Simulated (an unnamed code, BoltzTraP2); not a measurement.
# NaCoO2: band edges, effective masses and transport, part 2 of 4

How do electrons and holes move in NaCoO2? Find the band edges, their curvature and the transport coefficients against doping.

unnamed code; DFT PBEsol, scalar-relativistic, plane waves, PAW.

So far, gap on the ground-state mesh (eV): step 2 (a first look on a coarse mesh) 0.731; step 3 (relaxing cell and atoms) 1.00.

### 4. Relaxing the structure

Band edges move by tens of meV for each per cent of volume, so cell and ions are relaxed before anything is read from the bands.

input.yaml reads:

```yaml
crystal:
  lattice:
    - [2.859991443, 2.743e-07, 0.0]
    - [-1.429995959, 2.4768251071, 0.0]
    - [0.0, 0.0, 5.3269096948]
  atoms:
    - { symbol: Na, position: [0.0, 0.0, 0.5] }
    - { symbol: Co, position: [0.0, 0.0, 0.0] }
    - { symbol: O, position: [0.3333333333, 0.6666666667, 0.1851366216] }
    - { symbol: O, position: [0.6666666667, 0.3333333333, 0.8148633784] }
kpoints:
  mp_grid: { grid: [12, 12, 6] }
hamiltonian:
  xc: pbesol
scf:
  occupations: { method: gaussian, width: 0.02 }
output:
  forces: true
  stress: true
  eigenvalues: true
  write_density: true
  write_potential: true
  elf: true
  volumetric_format: npy
relax:
  adjacent_minimum: "off"
  f_tol: 0.005
  max_steps: 80
  cell: { stress_tol: 0.05 }
```

Started as:

```
$ dft run input.yaml --threads 2 --pin off --max-ram 5120MiB --backend cpu --events-out ev --progress --plain --runs-dir out
```

Numbers of over 12 decimals in the logs are rounded to 6 here.

The log of the run:

```text
[...]
Crystal: 4 atoms, lattice volume = 37.734 Å³
Basis set: ecut = 420 eV, 737 PW (Γ), exchange–correlation on 40×40×72 points (8 copies of the dense FFT grid, shifted against one another)
Bands: 23, of which v1, the nominal top of the filled ones, is band 19 counted from 1 (18 counted from 0)
Symmetry: 12 space group operations
[...]
k-points: 100 of 864
[...]
SCF iter   1: F=—  HF=-7690.725453 eV  |F-HF|=—  |Δ(HF+E_count)|=         —  Δρ=1.82e-2  dr2=9.45e-2  ethr=1.77e-3  ⟨swp⟩=5.2  Hψ=8889  notcnv=0
[...]
SCF iter   7: F=-7690.700275 eV  HF=-7690.700275 eV  |F-HF|=6.99e-10  |Δ(HF+E_count)|=   2.29e-7  Δρ=8.42e-6  dr2=1.67e-8  ethr=2.63e-10  ⟨swp⟩=9.3  Hψ=16067  notcnv=0
SCF 1 converged in 7 iterations: F = -7690.700275 eV  dr2 = 1.67e-8
[...]
relax step   1: F+E_penalty+E_count = -7690.70027502 eV  Δ(F+E_penalty+E_count) = +0.000e0 eV  max|allowed force component| = 5.609e-3 eV/Å  Δτ_max = 0.0000 Å  P = +0.016 GPa  Ω = 37.734 Å³  (7 SCF iters, dr2 threshold 1.00e-7 eV, accepted)
Crystal: 4 atoms, lattice volume = 37.739 Å³
[...]
SCF iter   6: F=-7690.700256 eV  HF=-7690.700256 eV  |F-HF|=1.55e-11  |Δ(HF+E_count)|=  6.79e-10  Δρ=4.08e-7  dr2=3.31e-11  ethr=5.17e-12  ⟨swp⟩=5.6  Hψ=12299  notcnv=0
SCF 2 converged in 6 iterations: F = -7690.700256 eV  dr2 = 3.31e-11
relax step   2: F+E_penalty+E_count = -7690.70025561 eV  Δ(F+E_penalty+E_count) = +1.941e-5 eV  max|allowed force component| = 2.307e-3 eV/Å  Δτ_max = 0.0002 Å  P = +0.007 GPa  Ω = 37.739 Å³  energy of the carried Pulay correction = -2.291e-5 eV  (6 SCF iters, accepted)
[...]
SCF iter   1: F=—  HF=-7690.700306 eV  |F-HF|=—  |Δ(HF+E_count)|=         —  Δρ=3.73e-6  dr2=1.56e-9  ethr=5.74e-8  ⟨swp⟩=3.1  Hψ=15582  notcnv=0
eigensolver tolerance schedule: the retry pair's looser diagonalisation over-reported the residual by 13991.93 of it (diagonalisation noise at 0.35 of the residual, at the tolerance the schedule requests for it); recorded, not acted on — ethr = c·dr2/N_el stays at c = 1.0e-1
SCF iter   2: F=—  HF=-7690.700280 eV  |F-HF|=—  |Δ(HF+E_count)|=   2.56e-5  Δρ=2.79e-6  dr2=1.53e-9  ethr=4.10e-12  ⟨swp⟩=3.2  Hψ=5725  notcnv=0
[...]
SCF iter   6: F=-7690.700280 eV  HF=-7690.700280 eV  |F-HF|=4.55e-12  |Δ(HF+E_count)|=  4.64e-11  Δρ=7.20e-8  dr2=7.06e-13  ethr=1.00e-12  ⟨swp⟩=5.9  Hψ=10030  notcnv=0
SCF 3 converged in 6 iterations: F = -7690.700280 eV  dr2 = 7.06e-13
relax step   3: F+E_penalty+E_count = -7690.70028014 eV  Δ(F+E_penalty+E_count) = -2.453e-5 eV  max|allowed force component| = 2.312e-3 eV/Å  Δτ_max = 0.0000 Å  P = +0.008 GPa  Ω = 37.739 Å³  stress off target by 2.65e-2 GPa  SCF on the basis re-selected at this cell (its energy is not comparable with the rows above)  (6 SCF iters)
basis re-selected at this cell: Δ(F+E_penalty+E_count) = -2.453e-5 eV, ΔP = +0.001 GPa vs the last step (what re-selecting the basis moved, of the pressure what is left beyond the Pulay correction that the steps carried, after the strain that the cell walked since its last selection, with what the two solves' SCF thresholds leave and, on support functions, any second-order correction that the steps lacked; it is no m [...]
SCF converged after 6 iterations
Free energy (F): -7690.700280 eV
[...]
Internal energy: -7690.700280 eV  (E = F + TS)
E sigma→0 (E₀):  -7690.700280 eV
Fermi energy:    11.367038 eV
[...]
--- Forces (eV/Å), atoms counted from 1 ---
  atom   1  Na    -0.00000000     0.00000000     0.00000000
  atom   2  Co    -0.00000000    -0.00000000     0.00000000
  atom   3  O     -0.00000000     0.00000000    -0.00231199
  atom   4  O      0.00000000    -0.00000000     0.00231199
  max |Σ_I F_I| component: 1.39e-17 eV/Å
--- Stress (GPa, compression-positive) ---
       -0.001728       0.000000      -0.000000
        0.000000      -0.001728       0.000000
       -0.000000       0.000000       0.026506
  P = ⅓ Tr σ = 0.0077 GPa (0.077 kbar)
--- Band table (eV; the first three rows and the last of 100) ---
  k-point 0: bands = [... 15 lower, 8.6878, 9.7444, 9.7444, 10.5500, 12.9844, 12.9844, 14.2561, 18.9090]
  k-point 1: bands = [... 15 lower, 8.6768, 9.7450, 9.7450, 10.6354, 12.9936, 12.9936, 14.5629, 18.7508]
  k-point 2: bands = [... 15 lower, 8.6555, 9.7464, 9.7464, 10.7553, 13.0120, 13.0120, 15.2943, 18.2164]
  k-point 99: bands = [... 15 lower, 6.6814, 9.9880, 10.6744, 10.6744, 12.4201, 12.4201, 19.3971, 19.3971]
--- Relaxed structure (2 steps of the walk, 2 accepted, 1 SCFs on fresh bases) ---
[...]
cell:  # Å, volume = 37.7390 Å³
    - [2.860307, 2.7430091013221653e-7, 0]
    - [-1.430154, 2.477098, 0]
    - [0, 0, 5.326408]
  atoms:
    - { symbol: Na, position: [0, 0, 0.500000] }
    - { symbol: Co, position: [0, 0, 0] }
    - { symbol: O, position: [0.333333, 0.666667, 0.185095] }
    - { symbol: O, position: [0.666667, 0.333333, 0.814905] }
```

Wall time 7 s (2 threads of Intel Xeon Platinum 8488C (Sapphire Rapids), shared host); peak memory 0.46 GiB.

Little changed from the start: no atom moved by 0.005 Å and no cell edge by 0.1 %.

Numbers from this step:

| Item | Value |
| --- | --- |
| free energy | -7690.7003 eV |
| pressure | 0.007683 GPa |
| energy per atom | -1922.6751 eV |
| volume per atom | 9.435 Å³ |
| VBM k | 0, 0.1667, -0.5 |
| CBM k | 0, 0.25, 0.3333 |
| gap on the ground-state mesh | 0.9067 eV |
| direct gap on the ground-state mesh | 0.9336 eV |

ELF in the ac plane at fractional y = 0.000, with atoms of Na and Co within 0.2 Å of it. It is the smooth field of the valence electrons, not physical close to the nuclei.

Ten even steps from '0' (0.01) to '9' (0.98):
```
997411111111479
874211222211247
542112344321124
321113566531112
211124666642111
111124666642111
000124566542100
000013455431000
000001344310000
442000122100024
665300000000356
445520000002554
135640000004653
135640000004653
445520000002554
665300000000356
442000122100024
000001344310000
000013455431000
000124566542100
111124666642111
211124666642111
321113566531112
542112344321124
874211222211247
997411111111479
998421000012489
```
Columns run along a (2.9 Å), rows up along c (5.3 Å). Atoms in or near the plane, at fractional coordinates: Na at (0.00, 0.50), Co at (0.00, 0.00).

Valence density in the ac plane at fractional y = 0.000, with atoms of Na and Co within 0.2 Å of it. It is the smooth field of the valence electrons, not physical close to the nuclei.

Values in e/Å³, 24 rows by 15 columns, each cell a mean:
```
36 26 10  3  1  0  0  0  0  0  0  1  3 10 26
12  9  4  2  1  0  0  0  0  0  0  1  2  4  9
 3  3  1  1  0  0  0  1  1  0  0  0  1  1  3
 1  1  1  0  0  0  1  1  1  1  0  0  0  1  1
 0  0  0  0  0  0  0  1  1  0  0  0  0  0  0
 0  0  0  0  0  0  0  0  0  0  0  0  0  0  0
 0  0  0  0  0  0  0  0  0  0  0  0  0  0  0
 0  0  0  0  0  0  0  0  0  0  0  0  0  0  0
 1  1  1  0  0  0  0  0  0  0  0  0  0  1  1
 7  5  3  1  0  0  0  0  0  0  0  0  1  3  5
16 13  7  2  0  0  0  0  0  0  0  0  2  7 13
20 17  9  3  0  0  0  0  0  0  0  0  3  9 17
16 13  7  2  0  0  0  0  0  0  0  0  2  7 13
 8  6  3  1  0  0  0  0  0  0  0  0  1  3  6
 2  1  1  0  0  0  0  0  0  0  0  0  0  1  1
 0  0  0  0  0  0  0  0  0  0  0  0  0  0  0
 0  0  0  0  0  0  0  0  0  0  0  0  0  0  0
 0  0  0  0  0  0  0  0  0  0  0  0  0  0  0
 0  0  0  0  0  0  0  1  1  0  0  0  0  0  0
 1  1  0  0  0  0  1  1  1  1  0  0  0  0  1
 3  2  1  1  0  0  0  1  1  0  0  0  1  1  2
11  8  4  2  1  0  0  0  0  0  0  1  2  4  8
34 24 10  3  1  0  0  0  0  0  0  1  3 10 24
55 38 15  4  1  0  0  0  0  0  0  1  4 15 38
```
Columns run along a (2.9 Å), rows up along c (5.3 Å). Atoms in or near the plane, at fractional coordinates: Na at (0.00, 0.50), Co at (0.00, 0.00).

Electrostatic potential energy in the ac plane at fractional y = 0.000, with atoms of Na and Co within 0.2 Å of it. With pseudopotentials it is smooth inside the atoms' cores, unlike the true potential.

Values in eV, 24 rows by 15 columns, each cell a mean:
```
-57 -55 -46 -31 -11   5  10  12  12  10   5 -11 -31 -46 -55
-44 -42 -34 -19  -3   8  11  12  12  11   8  -3 -19 -34 -42
-25 -22 -15  -4   6  10  11  12  12  11  10   5  -4 -15 -22
 -4  -2   2   7  10  11  12  12  12  13  11   9   7   2  -2
  8   8  10  11  12  12  12  12  12  13  12  11  11  10   8
 11  11  11  12  13  13  13  13  13  13  13  13  12  11  11
 10  10  11  12  13  13  13  13  13  13  13  13  12  11  10
  7   8   9  10  11  12  13  13  13  13  12  11  10   9   8
 -6  -4   2   6   9  11  12  12  12  12  11   9   6   2  -4
-36 -30 -15  -1   6   9  11  12  12  11   9   6  -1 -15 -30
-58 -55 -36 -11   3   8  10  11  11  10   8   3 -11 -36 -55
-58 -58 -46 -16   2   7  10  11  11  10   7   2 -16 -46 -58
-58 -55 -38 -12   3   8  10  11  11  10   8   3 -12 -38 -55
-39 -33 -17  -2   6   9  11  11  11  11   9   6  -2 -17 -33
 -9  -6   0   6   9  11  12  12  12  12  11   9   6   0  -6
  6   6   8  10  11  12  13  13  13  13  12  11  10   8   6
 10  10  11  12  13  13  13  13  13  13  13  13  12  11  10
 11  11  11  12  13  13  13  13  13  13  13  13  12  11  11
  8   9  10  11  11  12  13  12  12  12  12  12  11  10   9
 -2   0   3   8  10  12  13  12  12  12  11  10   8   3   0
-22 -20 -13  -2   6  10  11  12  12  11  10   6  -2 -13 -20
-42 -40 -32 -18  -2   8  11  12  12  11   8  -2 -18 -32 -40
-56 -54 -45 -30 -10   5  10  12  12  10   5 -10 -30 -45 -54
-58 -58 -50 -34 -14   3  10  12  12  10   3 -14 -34 -50 -58
```
Columns run along a (2.9 Å; values clipped at the 3rd and 97th percentile), rows up along c (5.3 Å). Atoms in or near the plane, at fractional coordinates: Na at (0.00, 0.50), Co at (0.00, 0.00).

### 5. Tight relaxation

The runs that follow take small differences, which need a base closer to rest than an ordinary relaxation gives.

input.yaml reads:

```yaml
crystal:
  lattice:
    - [2.8603065782, 2.743e-07, 0.0]
    - [-1.4301535267, 2.4770980222, 0.0]
    - [0.0, 0.0, 5.3264081737]
  atoms:
    - { symbol: Na, position: [0.0, 0.0, 0.5] }
    - { symbol: Co, position: [0.0, 0.0, 0.0] }
    - { symbol: O, position: [0.3333333333, 0.6666666667, 0.1850954551] }
    - { symbol: O, position: [0.6666666667, 0.3333333333, 0.8149045449] }
kpoints:
  mp_grid: { grid: [12, 12, 6] }
hamiltonian:
  xc: pbesol
scf:
  occupations: { method: fixed }
output:
  forces: true
  stress: true
  eigenvalues: true
relax:
  adjacent_minimum: "off"
  f_tol: 0.001
  max_steps: 60
  cell: { stress_tol: 0.01 }
```

The log of the run:

```text
[...]
Crystal: 4 atoms, lattice volume = 37.739 Å³
Basis set: ecut = 420 eV, 737 PW (Γ), exchange–correlation on 40×40×72 points (8 copies of the dense FFT grid, shifted against one another)
Bands: 23, of which v1, the nominal top of the filled ones, is band 19 counted from 1 (18 counted from 0)
Symmetry: 12 space group operations
[...]
k-points: 100 of 864
[...]
--- Relaxed structure (4 steps of the walk, 4 accepted, 2 SCFs on fresh bases) ---
[...]
cell:  # Å, volume = 37.7440 Å³
    - [2.860323, 2.7432997434664226e-7, 0]
    - [-1.430162, 2.477112, 0]
    - [0, 0, 5.327059]
  atoms:
    - { symbol: Na, position: [0, 0, 0.5] }
    - { symbol: Co, position: [0, 0, 0.0] }
    - { symbol: O, position: [0.333333, 0.666667, 0.185060] }
    - { symbol: O, position: [0.666667, 0.333333, 0.814940] }
[key lines of the parts left out:]
SCF converged after 7 iterations
Free energy (F): -7690.700304 eV
Fermi energy:    10.912549 eV
P = ⅓ Tr σ = -0.0009 GPa (-0.009 kbar)
```

Wall time 11 s (2 threads); peak memory 0.42 GiB.

Little changed from the start: no atom moved by 0.005 Å and no cell edge by 0.1 %.

This step gave:

- pressure: -8.90e-4 GPa
- volume per atom: 9.436 Å³
- gap on the ground-state mesh: 0.9065 eV
- direct gap on the ground-state mesh: 0.9335 eV

### 6. Bands over the whole zone

A mesh of 18×18×10 points at fixed density shows where the extrema lie and feeds the interpolation.

input.yaml reads:

```yaml
crystal:
  lattice:
    - [2.8603227431, 2.743e-07, 0.0]
    - [-1.4301616091, 2.4771120214, 0.0]
    - [0.0, 0.0, 5.3270592063]
  atoms:
    - { symbol: Na, position: [0.0, 0.0, 0.5] }
    - { symbol: Co, position: [0.0, 0.0, 0.0] }
    - { symbol: O, position: [0.3333333333, 0.6666666667, 0.1850604955] }
    - { symbol: O, position: [0.6666666667, 0.3333333333, 0.8149395045] }
kpoints:
  mp_grid: { grid: [12, 12, 6] }
  band_path:
    path:
      - [[0.0, 0.0, 0.0], [0.5, 0.0, 0.0], [0.33333333, 0.33333333, 0.0], [0.0, 0.0, 0.0], [0.0, 0.0, 0.5], [0.5, 0.0, 0.5], [0.33333333, 0.33333333, 0.5], [0.0, 0.0, 0.5]]
      - [[0.5, 0.0, 0.5], [0.5, 0.0, 0.0]]
      - [[0.33333333, 0.33333333, 0.5], [0.33333333, 0.33333333, 0.0]]
    npoints: 8
hamiltonian:
  xc: pbesol
scf:
  occupations: { method: gaussian, width: 0.01 }
  n_extra_bands: 10
output:
  eigenvalues: true
  boltztrap: { nscf_kmesh: [18, 18, 10] }
checkpoint:
  read: start.run
  write: ck
  compress: false
  write_wavefunctions: false
  write_every: 100000
```

The log of the run:

```text
Warning: checkpoint.read: basis.xc_grid differs: saved 2, current 1 (points along each axis for each point of the dense box; where the key is left out runs that use forces, runs that use the stress, dielectric runs by a finite field, finite-displacement phonons, runs of phonons.displacement_patterns under a GGA or a meta-GGA, phonons by method: dfpt, dielectric runs by the response, runs on support functions, runs on [...]
[...]
Crystal: 4 atoms, lattice volume = 37.744 Å³
Basis set: ecut = 420 eV, 737 PW (Γ)
Bands: 29, of which v1, the nominal top of the filled ones, is band 19 counted from 1 (18 counted from 0)
Symmetry: 12 space group operations
[...]
k-points: 100 of 864
[...]
SCF iter   2: F=-7690.700359 eV  HF=-7690.700359 eV  |F-HF|=8.99e-10  |Δ(HF+E_count)|=   1.70e-8  Δρ=1.75e-6  dr2=4.07e-10  ethr=7.13e-12  ⟨swp⟩=3.9  Hψ=8415  notcnv=0
SCF 1 converged in 2 iterations: F = -7690.700359 eV  dr2 = 4.07e-10
[...]
NSCF: frozen V_eff on 75 k-points
[...]
SCF converged after 2 iterations
Free energy (F): -7690.700359 eV
[...]
Internal energy: -7690.700359 eV  (E = F + TS)
E sigma→0 (E₀):  -7690.700359 eV
Fermi energy:    11.365820 eV
[...]
--- Band table (eV; the first three rows and the last of 100) ---
  k-point 0: bands = [... 15 lower, 8.6866, 9.7432, 9.7432, 10.5490, 12.9835, 12.9835, 14.2522, 18.9071, ... 6 higher]
  k-point 1: bands = [... 15 lower, 8.6756, 9.7438, 9.7438, 10.6344, 12.9927, 12.9927, 14.5589, 18.7487, ... 6 higher]
  k-point 2: bands = [... 15 lower, 8.6543, 9.7451, 9.7451, 10.7543, 13.0111, 13.0111, 15.2900, 18.2140, ... 6 higher]
  k-point 99: bands = [... 15 lower, 6.6803, 9.9867, 10.6732, 10.6732, 12.4189, 12.4189, 19.3932, 19.3932, ... 6 higher]
```

Wall time 5.7 s (2 threads); peak memory 0.47 GiB; 11 s of CPU time.

This step gave:

```
free energy : -7690.7004 eV
```

The electronic bands at the labelled points (eV, zero at the Fermi level of the run; v1 is the highest filled band, c1 the lowest empty one):

```csv
point,v4,v3,v2,v1,c1,c2,c3
Γ,-2.68,-1.62,-1.62,-0.82,1.62,1.62,2.89
halfway,-3.00,-1.38,-0.88,-0.63,0.76,1.42,4.74
M,-4.11,-1.61,-1.02,-0.72,1.15,1.54,7.03
halfway,-4.20,-1.40,-0.90,-0.66,1.08,1.12,7.55
K,-4.47,-1.40,-0.66,-0.66,0.91,0.91,8.34
halfway,-3.09,-1.24,-0.74,-0.69,0.97,0.99,5.25
Γ,-2.68,-1.62,-1.62,-0.82,1.62,1.62,2.89
halfway,-2.70,-1.62,-1.62,-0.67,1.64,1.64,3.53
A,-2.72,-1.62,-1.62,-0.57,1.66,1.66,4.44
halfway,-3.25,-1.42,-0.89,-0.51,0.55,1.43,5.41
L,-3.94,-1.62,-1.02,-0.74,1.18,1.53,6.97
halfway,-4.09,-1.40,-0.90,-0.71,1.17,1.18,7.28
H,-4.69,-1.38,-0.69,-0.69,1.05,1.05,8.03
halfway,-3.22,-1.21,-0.86,-0.60,0.70,1.12,5.65
A,-2.72,-1.62,-1.62,-0.57,1.66,1.66,4.44
jump to L,-3.94,-1.62,-1.02,-0.74,1.18,1.53,6.97
halfway,-4.06,-1.61,-1.02,-0.73,1.17,1.53,6.91
M,-4.11,-1.61,-1.02,-0.72,1.15,1.54,7.03
jump to H,-4.69,-1.38,-0.69,-0.69,1.05,1.05,8.03
halfway,-4.57,-1.39,-0.68,-0.68,0.98,0.98,8.19
K,-4.47,-1.40,-0.66,-0.66,0.91,0.91,8.34
```

The electronic bands as a text plot (rows in eV, shown from -5.5 to 2.9 only):

```
    2.7 |+                     +
    2.4 |
    2.0 |
    1.7 |+++    ++            ++++++++    ++            +++++
    1.3 |  +++++ ++        ++++     + ++++ ++++      ++++ +++
    1.0 |   + +++ ++++++++++         +   ++   +++++++ ++     ++++
    0.6 |    +                        +++           ++
    0.3 |
   -0.1 |
   -0.4 |             ***         ******             *****
   -0.8 |*************************     **************     *******
   -1.1 |  **   ***     ******       **   ***     ******  ***
   -1.5 |***************    **********************    ***********
   -1.8 |
   -2.2 |
   -2.5 |*                     *
   -2.9 | ****             **** *****                   **
   -3.2 |***  *           * ****     * **           *****
   -3.6 |   *  *         *      *    **  *         *  **
   -3.9 |  * ****       *  ***   *   * ******     *  ***  **
   -4.3 |       ********  *       ***     *****  *  *   *****
   -4.6 |   *      ***   *            *      ***** * *       ****
   -5.0 |           *****  *           * ****  * ****     ***
   -5.3 |    *******    ***             *    **
         Γ       M   K         Γ   A       L   H        A|L M|H K
```

The path shows an indirect gap of 1.00 eV (valence top between A and L, conduction bottom between A and L). The least direct gap is 1.05 eV.

### 7. Search between mesh points

An extremum need not lie on a mesh point. Small steps around each candidate give slope and curvature, and a Newton step moves towards the true extremum.

input.yaml, the sections that differ from step 6:

```yaml
kpoints:
  mp_grid: { grid: [12, 12, 6] }
output:
  eigenvalues: true
  eigenstates:
    kpoints:
      - [0.0, 0.277777778, 0.3]
      - [0.026847109, 0.264354221, 0.3]
      - [3.0e-09, 0.301028055, 0.3]
      - [0.0, 0.277777778, 0.35]
      - [0.018983774, 0.284726318, 0.3]
      - [0.018983771, 0.251845462, 0.3]
      - [0.018983773, 0.26828589, 0.335355339]
      - [0.018983773, 0.26828589, 0.264644661]
      [... 49 more points cut here ...]
# crystal, hamiltonian, scf, checkpoint: as in step 6
```

The log of the run:

```text
[...]
Crystal: 4 atoms, lattice volume = 37.744 Å³
Basis set: ecut = 420 eV, 737 PW (Γ)
Bands: 29, of which v1, the nominal top of the filled ones, is band 19 counted from 1 (18 counted from 0)
Symmetry: 12 space group operations
[...]
k-points: 100 of 864
[...]
SCF iter   2: F=-7690.700359 eV  HF=-7690.700359 eV  |F-HF|=8.99e-10  |Δ(HF+E_count)|=   1.70e-8  Δρ=1.75e-6  dr2=4.07e-10  ethr=7.13e-12  ⟨swp⟩=3.9  Hψ=8415  notcnv=0
SCF 1 converged in 2 iterations: F = -7690.700359 eV  dr2 = 4.07e-10
[...]
SCF converged after 2 iterations
Free energy (F): -7690.700359 eV
[...]
Internal energy: -7690.700359 eV  (E = F + TS)
E sigma→0 (E₀):  -7690.700359 eV
Fermi energy:    11.365820 eV
[...]
--- Band table (eV; the first three rows and the last of 100) ---
  k-point 0: bands = [... 15 lower, 8.6866, 9.7432, 9.7432, 10.5490, 12.9835, 12.9835, 14.2522, 18.9071, ... 6 higher]
  k-point 1: bands = [... 15 lower, 8.6756, 9.7438, 9.7438, 10.6344, 12.9927, 12.9927, 14.5589, 18.7487, ... 6 higher]
  k-point 2: bands = [... 15 lower, 8.6543, 9.7451, 9.7451, 10.7543, 13.0111, 13.0111, 15.2900, 18.2140, ... 6 higher]
  k-point 99: bands = [... 15 lower, 6.6803, 9.9867, 10.6732, 10.6732, 12.4189, 12.4189, 19.3932, 19.3932, ... 6 higher]
```

Wall time 2.2 s (2 threads); peak memory 0.4 GiB; 4.2 s of CPU time.

(Continued in part 3 of 4.)

[Launcher and loader lines and one remark on files are left out of these logs.]

[Logs are printed without paths, hosts, clocks, repeated set-up lines and the standing remarks that a program may print on its own settings, such as how far it seeks lower states.]

[Hosts, paths, dates, database ids (printed as entryN), source tags and the programs' standing remarks are cut or masked in the printed files.]
